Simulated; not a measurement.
**Optical spectrum of CdH2O2 (model structure), level by level**

Aim: to see which settings the spectrum of CdH2O2 (model structure) depends on, and what each costs. The cell was made here by substitution or stacking, whether or not such a phase is known.

Program: an electronic-structure code. Level of theory: DFT, PBE, plane-wave PAW, default files, scalar-relativistic, independent-particle optical response without local fields. Results are calculated unless marked as measured.

**1. Set-up**

The cell holds 5 atoms: 1 Cd, 2 O and 2 H. Its edges and angles: a = 3.428 Å, b = 3.428 Å, c = 32.186 Å, α = 90.0°, β = 90.0°, γ = 62.1°. All Zn replaced by Cd in a single layer of ZnH2O2. Vacuum lies along c. The height across the vacuum is the one that the program set for its solve, not the one typed.

**2. Relaxation**

Spectra hang on bond lengths, so the cell is first brought to its minimum.

This step: DFT, PBE, plane-wave PAW, default files, scalar-relativistic, relaxation.

Input file input.yaml:

```yaml
crystal:
  lattice:
    - [3.42795051, 0.0, 0.0]
    - [1.60602285, 3.02845427, 0.0]
    - [0.0, 0.0, 19.94594595]
  atoms:
    - { symbol: Cd, position: [0.0, 0.0, 0.5] }
    - { symbol: O, position: [0.35862698, 0.25933298, 0.44231128] }
    - { symbol: O, position: [0.74066702, 0.64137302, 0.55768872] }
    - { symbol: H, position: [0.46454959, 0.12078159, 0.39488611] }
    - { symbol: H, position: [0.87921841, 0.53545041, 0.60511389] }
  periodic: [true, true, false]
kpoints:
  mp_grid: { grid: [9, 9, 1] }
scf:
  occupations: { method: fermi_dirac, width: 0.05 }
hamiltonian:
  xc: pbe
  pseudopotentials: { kind: paw }
output:
  forces: true
  stress: true
relax:
  f_tol: 0.02
  max_steps: 50
  cell: {}
```

Command:

```sh
dft run input.yaml --threads 4 --pin off --max-ram 8192MiB --backend cpu --events-out ev --progress --plain --runs-dir out
```

Numbers of over 12 decimals in the logs are rounded to 6 here.

What it wrote:

```text
[...]
cell:  # Å, volume = 356.5773 Å³
    - [3.574695, 0.061899, 0]
    - [1.729459, 3.129097, 0]
    - [0, 0, 32.186384]
  atoms:
    - { symbol: Cd, position: [0.088608, -0.088608, 0.309851] }
    - { symbol: O, position: [0.422022, 0.244809, 0.275891] }
    - { symbol: O, position: [0.755191, 0.577978, 0.343811] }
    - { symbol: H, position: [0.421774, 0.244533, 0.245809] }
    - { symbol: H, position: [0.755467, 0.578226, 0.373893] }
[key lines of the parts left out:]
SCF converged after 6 iterations
Free energy (F): -9421.171222 eV
Fermi energy:    -3.296029 eV
P = ½ c Tr σ = 0.0115 N/m
```

Wall time 25 s (4 threads of Intel Xeon Platinum 8488C (Sapphire Rapids), shared host); peak memory 0.71 GiB.

With the open boundary the program solves in a cell lengthened to 32.2 Å along the normal; volumes below are of that cell.

Step by step:

| step | energy less that of the first step (eV) | largest force component (eV/Å) | volume (Å³) |
| --- | --- | --- | --- |
| 1 | 0.0000 | 2.9988 | 334.14 |
| 2 | -0.2817 | 1.5284 | 345.81 |
| 3 | -0.3749 | 0.5699 | 355.02 |
| 4 | -0.4278 | 0.1328 | 348.87 |
| 5 | -0.4444 | 0.1548 | 351.30 |
| 6 | -0.4494 | 0.0096 | 353.30 |
| 7 | -0.4493 | 0.0016 | 353.54 |
| 8* | -0.4673 | 0.0044 | 353.54 |
| 9 | -0.4667 | 0.0129 | 356.04 |
| 10 | -0.4664 | 0.0007 | 356.58 |
| 11* | -0.4685 | 0.0010 | 356.58 |

Relaxation steps marked * repeat the geometry before them on a plane-wave basis chosen anew for their cell, so energy and pressure can jump there.

Forces are held to the 2 operations that the run works with; a distortion that breaks them can't arise in this run.

| cell as run | before | after | change |
| --- | --- | --- | --- |
| a (Å) | 3.428 | 3.575 | +4.3 % |
| b (Å) | 3.428 | 3.575 | +4.3 % |
| γ (°) | 62.06 | 60.08 | -3.2 % |

The atoms that moved most (Å, along periodic axes as changes of fractional coordinates times the final cell, across vacuum about the mean position):

| atom | dx | dy | dz | length |
| --- | --- | --- | --- | --- |
| H5 | -0.368 | 0.126 | -0.035 | 0.391 |
| H4 | 0.061 | 0.385 | 0.035 | 0.391 |
| Cd1 | 0.164 | -0.272 | 0.000 | 0.317 |
| O2 | 0.202 | -0.042 | 0.058 | 0.214 |
| O3 | -0.058 | -0.197 | -0.058 | 0.214 |

The relaxation ends with a largest force component of 0.0010 eV/Å.

**3. Spectrum**

With the density converged, the vertical transitions are summed over the zone.

This step: DFT, PBE, plane-wave PAW, default files, scalar-relativistic, independent-particle optical response without local fields.

Input file input.yaml:

```yaml
crystal:
  lattice:
    - [3.5746948391, 0.0618993027, 0.0]
    - [1.7294592743, 3.1290965685, 0.0]
    - [0.0, 0.0, 19.12]
  atoms:
    - { symbol: Cd, position: [0.0886082226, -0.0886082226, 0.5] }
    - { symbol: O, position: [0.4220220728, 0.2448093028, 0.4428321526] }
    - { symbol: O, position: [0.7551906972, 0.5779779272, 0.5571678474] }
    - { symbol: H, position: [0.4217743189, 0.2445333115, 0.3921925018] }
    - { symbol: H, position: [0.7554666885, 0.5782256811, 0.6078074982] }
kpoints:
  mp_grid: { grid: [9, 9, 1] }
scf:
  occupations: { method: fixed }
hamiltonian:
  xc: pbe
  pseudopotentials: { kind: paw }
output:
  optics:
    e_range: [0, 12]
    de: 0.05
    sigma: 0.1
    nscf_kmesh: { grid: [12, 12, 1] }
    bands: { spectra_wanted_up_to: 12 }
```

What it wrote:

```text
[...]
Crystal: 5 atoms, lattice volume = 211.821 Å³
Basis set: ecut = 420 eV, 4077 PW (Γ)
Bands: 22, of which v1, the nominal top of the filled ones, is band 17 counted from 1 (16 counted from 0)
[...]
k-points: 25 of 81 (time reversal used)
[...]
SCF 1 converged in 10 iterations: F = -9421.171403 eV  dr2 = 3.97e-13
[...]
SCF converged after 10 iterations
Free energy (F): -9421.171403 eV
[...]
Fermi energy:    -2.126359 eV
[...]
(head of the table of spectra)
# eps_inf(xx yy zz) = 1.664714 1.664867 1.528917
# eps_inf_bands = all
# eps_inf_summed_bands(xx yy zz) = 1.574410 1.574563 1.451969
# eps_inf_completed(xx yy zz) = 1.664714 1.664867 1.528917
# k_sum = mesh_cells
# eps2_relative_error = 0.0019
# eps_inf_relative_error = 0.0049
# f_sum_n_eff(xx yy zz) = 8.284796 8.283995 10.596692 of n_electrons = 34.000000
# f_sum_n_eff_momentum_only(xx yy zz) = 7.200860 7.200446 9.335075
# n_bands = 46
# n_bands_set_by = photon_energy
# valid_up_to_ev = 16.753065
# evaluated_top_ev = 120.100000
# all_electron_strengths = true
# band_completion = completed
# lanczos_steps = 10
# wanted_up_to_ev = 12.000000
# change_inside_cells = 0.0010 (estimated)
```

Elapsed: 19 s, on 4 threads; peak memory 1.1 GiB; 73 s of CPU time.

Numbers from this step:

* static polarisability along x: 1.011 Å
* onset (0.5 % absorbance, or the direct gap if higher): 3.091 eV
* strongest absorbance peak: 11.68 eV
* peak absorbance: 6.650 %
* least direct gap on the mesh: 2.293 eV
* bands summed: 46
* spectra valid up to: 16.75 eV
* program's estimate of the k-sum error in Im epsilon: 0.19 %
* electrons in the f-sum: 8.285

The absorbance of the free sheet, E ∥ x or y has structure finer than the step of the table below, so its rows give means over 0.5 eV, whole bins alone (the curve runs from 0 to 12 eV). Peaks (eV: height): 3.65: 2.73, 7.80: 5.88, 10.45: 6.08, 11.70: 6.63.

Absorbance of the free sheet, E ∥ x or y against photon energy; means over each step:

photon energy (eV), absorbance of the free sheet, E ∥ x or y (%) and a bar:
```
      2.0       0.00 
      2.5       0.10 #
      3.0       0.56 ###
      3.5       2.43 #############
      4.0       2.34 ############
      4.5       1.89 ##########
      5.0       1.65 #########
      5.5       2.31 ############
      6.0       2.65 ##############
      6.5       2.67 ##############
      7.0       3.30 #################
      7.5       4.23 ######################
      8.0       4.71 #########################
      8.5       4.22 ######################
      9.0       3.98 #####################
      9.5       3.59 ###################
     10.0       3.76 ####################
     10.5       5.15 ###########################
     11.0       3.44 ##################
     11.5       5.66 ##############################
```

**4. Coarser mesh, 8×8×1**

The spectrum is a sum over the zone, so the mesh is the first thing to converge.

Edit input.yaml of step 3 so:

```diff
@@ -23,3 +23,3 @@
     sigma: 0.1
-    nscf_kmesh: { grid: [12, 12, 1] }
+    nscf_kmesh: { grid: [8, 8, 1] }
     bands: { spectra_wanted_up_to: 12 }
```

What it wrote:

```text
[...]
Crystal: 5 atoms, lattice volume = 211.821 Å³
Basis set: ecut = 420 eV, 4077 PW (Γ)
Bands: 22, of which v1, the nominal top of the filled ones, is band 17 counted from 1 (16 counted from 0)
[...]
k-points: 25 of 81 (time reversal used)
[...]
SCF 1 converged in 10 iterations: F = -9421.171403 eV  dr2 = 3.97e-13
[...]
SCF converged after 10 iterations
Free energy (F): -9421.171403 eV
[...]
Fermi energy:    -2.126359 eV
[...]
(head of the table of spectra)
# eps_inf(xx yy zz) = 1.665085 1.665225 1.529489
# eps_inf_bands = all
# eps_inf_summed_bands(xx yy zz) = 1.574473 1.574628 1.452054
# eps_inf_completed(xx yy zz) = 1.665085 1.665225 1.529489
# k_sum = mesh_cells
# eps2_relative_error = 0.0012
# eps_inf_relative_error = 0.0055
# f_sum_n_eff(xx yy zz) = 8.291730 8.291880 10.601365 of n_electrons = 34.000000
# f_sum_n_eff_momentum_only(xx yy zz) = 7.203363 7.203147 9.338399
# n_bands = 46
# n_bands_set_by = photon_energy
# valid_up_to_ev = 16.737903
# evaluated_top_ev = 120.050000
# all_electron_strengths = true
# band_completion = completed
# lanczos_steps = 10
# wanted_up_to_ev = 12.000000
# change_inside_cells = 0.0015 (estimated)
```

It took 12 s on 4 threads; peak memory 0.95 GiB.

Numbers from this step:

* static polarisability along x: 1.012 Å
* peak absorbance: 6.666 %
* spectra valid up to: 16.74 eV
* program's estimate of the k-sum error in Im epsilon: 0.12 %
* electrons in the f-sum: 8.292

The absorbance of the free sheet has structure finer than the step of the table below, so its rows give means over 0.25 eV, whole bins alone (the curve runs from 0 to 12 eV). Peaks (eV: height): base run 3.650: 2.73, 7.800: 5.88, 10.450: 6.08, 11.700: 6.63; coarser mesh, 8×8×1 3.650: 2.73, 7.800: 5.90, 10.450: 6.09, 11.700: 6.65.

The runs together. Table of absorbance of the free sheet by photon energy; means over each step:

| photon energy (eV) | base run (%) | coarser mesh, 8×8×1 (%) |
| --- | --- | --- |
| 2.00 | 2.4e-5 | 2.3e-5 |
| 2.25 | 0.0141 | 0.0138 |
| 2.50 | 0.104 | 0.104 |
| 2.75 | 0.200 | 0.200 |
| 3.00 | 0.359 | 0.359 |
| 3.25 | 1.75 | 1.75 |
| 3.50 | 2.43 | 2.43 |
| 3.75 | 2.62 | 2.62 |
| 4.00 | 2.33 | 2.33 |
| 4.25 | 2.08 | 2.08 |
| 4.50 | 1.88 | 1.88 |
| 4.75 | 1.74 | 1.74 |
| 5.00 | 1.64 | 1.63 |
| 5.25 | 1.79 | 1.79 |
| 5.50 | 2.43 | 2.43 |
| 5.75 | 2.42 | 2.42 |
| 6.00 | 2.55 | 2.55 |
| 6.25 | 3.07 | 3.07 |
| 6.50 | 2.60 | 2.60 |
| 6.75 | 2.66 | 2.66 |
| 7.00 | 3.40 | 3.40 |
| 7.25 | 3.59 | 3.58 |
| 7.50 | 4.09 | 4.08 |
| 7.75 | 5.41 | 5.42 |
| 8.00 | 4.59 | 4.59 |
| 8.25 | 3.97 | 3.97 |
| 8.50 | 4.32 | 4.32 |
| 8.75 | 4.24 | 4.25 |
| 9.00 | 3.98 | 3.98 |
| 9.25 | 3.59 | 3.59 |
| 9.50 | 3.52 | 3.52 |
| 9.75 | 3.77 | 3.77 |
| 10.00 | 3.69 | 3.68 |
| 10.25 | 4.53 | 4.53 |
| 10.50 | 5.68 | 5.68 |
| 10.75 | 3.64 | 3.64 |
| 11.00 | 3.24 | 3.23 |
| 11.25 | 4.57 | 4.57 |
| 11.50 | 5.56 | 5.57 |
| 11.75 | 6.11 | 6.12 |

The static polarisability stays at 1.01 Å, the least direct gap stays at 2.29 eV and the onset stays at 3.09 eV, in 63 % of the base run's time.

**5. Spin-orbit coupling**

Spin-orbit coupling splits p, d and f bands, most on heavy atoms, and doubles the states to solve for.

This step: DFT, PBE, plane-wave PAW, default files, with spin-orbit coupling, independent-particle optical response without local fields.

Edit input.yaml of step 4 so:

```diff
@@ -17,3 +17,6 @@
   xc: pbe
-  pseudopotentials: { kind: paw }
+  pseudopotentials: { kind: paw_fr }
+magnetization:
+  noncollinear: true
+  spin_orbit: true
 output:
@@ -23,3 +26,3 @@
     sigma: 0.1
-    nscf_kmesh: { grid: [8, 8, 1] }
+    nscf_kmesh: { grid: [12, 12, 1] }
     bands: { spectra_wanted_up_to: 12 }
```

What it wrote:

```text
[...]
Crystal: 5 atoms, lattice volume = 211.821 Å³
Basis set: ecut = 420 eV, 4077 PW (Γ)
Bands: 44, of which v1, the nominal top of the filled ones, is band 34 counted from 1 (33 counted from 0)
[...]
k-points: 25 of 81 (time reversal used)
[...]
SCF 1 converged in 12 iterations: F = -9423.856363 eV  dr2 = 2.91e-12
[...]
SCF converged after 12 iterations
Magnetization: |M| = 0.0000 μB,  M = (+0.0000, +0.0000, +0.0000) μB
[...]
Free energy (F): -9423.856363 eV
[...]
Fermi energy:    -2.100455 eV
[...]
(head of the table of spectra)
# eps_inf(xx yy zz) = 1.665520 1.665678 1.529498
# eps_inf_bands = all
# eps_inf_summed_bands(xx yy zz) = 1.574184 1.574336 1.450952
# eps_inf_completed(xx yy zz) = 1.665520 1.665678 1.529498
# k_sum = mesh_cells
# eps2_relative_error = 0.0019
# eps_inf_relative_error = 0.0049
# f_sum_n_eff(xx yy zz) = 8.222180 8.221265 10.496193 of n_electrons = 34.000000
# f_sum_n_eff_momentum_only(xx yy zz) = 7.153857 7.153703 9.259537
# n_bands = 91
# n_bands_set_by = photon_energy
# valid_up_to_ev = 16.749980
# evaluated_top_ev = 120.050000
# all_electron_strengths = true
# band_completion = completed
# lanczos_steps = 10
# wanted_up_to_ev = 12.000000
# change_inside_cells = 0.0010 (estimated)
```

Run time: 1.9 min. Hardware: 4 threads; peak memory 2.3 GiB; 7.2 min of CPU time.

Read-outs, printed or worked out from the files:

| Property | Result |
| --- | --- |
| static polarisability along x | 1.013 Å |
| onset (0.5 % absorbance, or the direct gap if higher) | 3.088 eV |
| peak absorbance | 6.631 % |
| least direct gap on the mesh | 2.267 eV |
| bands summed | 91 |
| spectra valid up to | 16.75 eV |
| program's estimate of the k-sum error in Im epsilon | 0.19 % |
| electrons in the f-sum | 8.222 |

The absorbance of the free sheet has structure finer than the step of the table below, so its rows give means over 0.5 eV, whole bins alone (the curve runs from 0 to 12 eV). Peaks (eV: height): base run 3.65: 2.73, 7.80: 5.88, 10.45: 6.08, 11.70: 6.63; spin-orbit coupling 3.65: 2.73, 7.80: 5.88, 10.45: 6.05, 11.70: 6.60.

The runs together. Absorbance of the free sheet against photon energy; means over each step:

| photon energy (eV) | base run (%) | spin-orbit coupling (%) |
| --- | --- | --- |
| 1.5 | 0 | 0 |
| 2.0 | 5.7e-4 | 7.0e-4 |
| 2.5 | 0.103 | 0.104 |
| 3.0 | 0.565 | 0.564 |
| 3.5 | 2.43 | 2.44 |
| 4.0 | 2.34 | 2.34 |
| 4.5 | 1.89 | 1.89 |
| 5.0 | 1.65 | 1.65 |
| 5.5 | 2.31 | 2.32 |
| 6.0 | 2.65 | 2.66 |
| 6.5 | 2.67 | 2.67 |
| 7.0 | 3.30 | 3.31 |
| 7.5 | 4.23 | 4.23 |
| 8.0 | 4.71 | 4.71 |
| 8.5 | 4.22 | 4.24 |
| 9.0 | 3.98 | 3.98 |
| 9.5 | 3.59 | 3.60 |
| 10.0 | 3.76 | 3.77 |
| 10.5 | 5.15 | 5.11 |
| 11.0 | 3.44 | 3.46 |
| 11.5 | 5.66 | 5.65 |

The static polarisability stays at 1.01 Å, the least direct gap goes from 2.29 to 2.27 eV and the onset stays at 3.09 eV, at 6.1 times the base run's time.

(Continued in part 2 of 2.)

[Logs are printed without paths, hosts, clocks, repeated set-up lines and the standing remarks that a program may print on its own settings, such as how far it seeks lower states.]

[Hosts, paths, dates, database ids (printed as entryN), source tags and the programs' standing remarks are cut or masked in the printed files.]
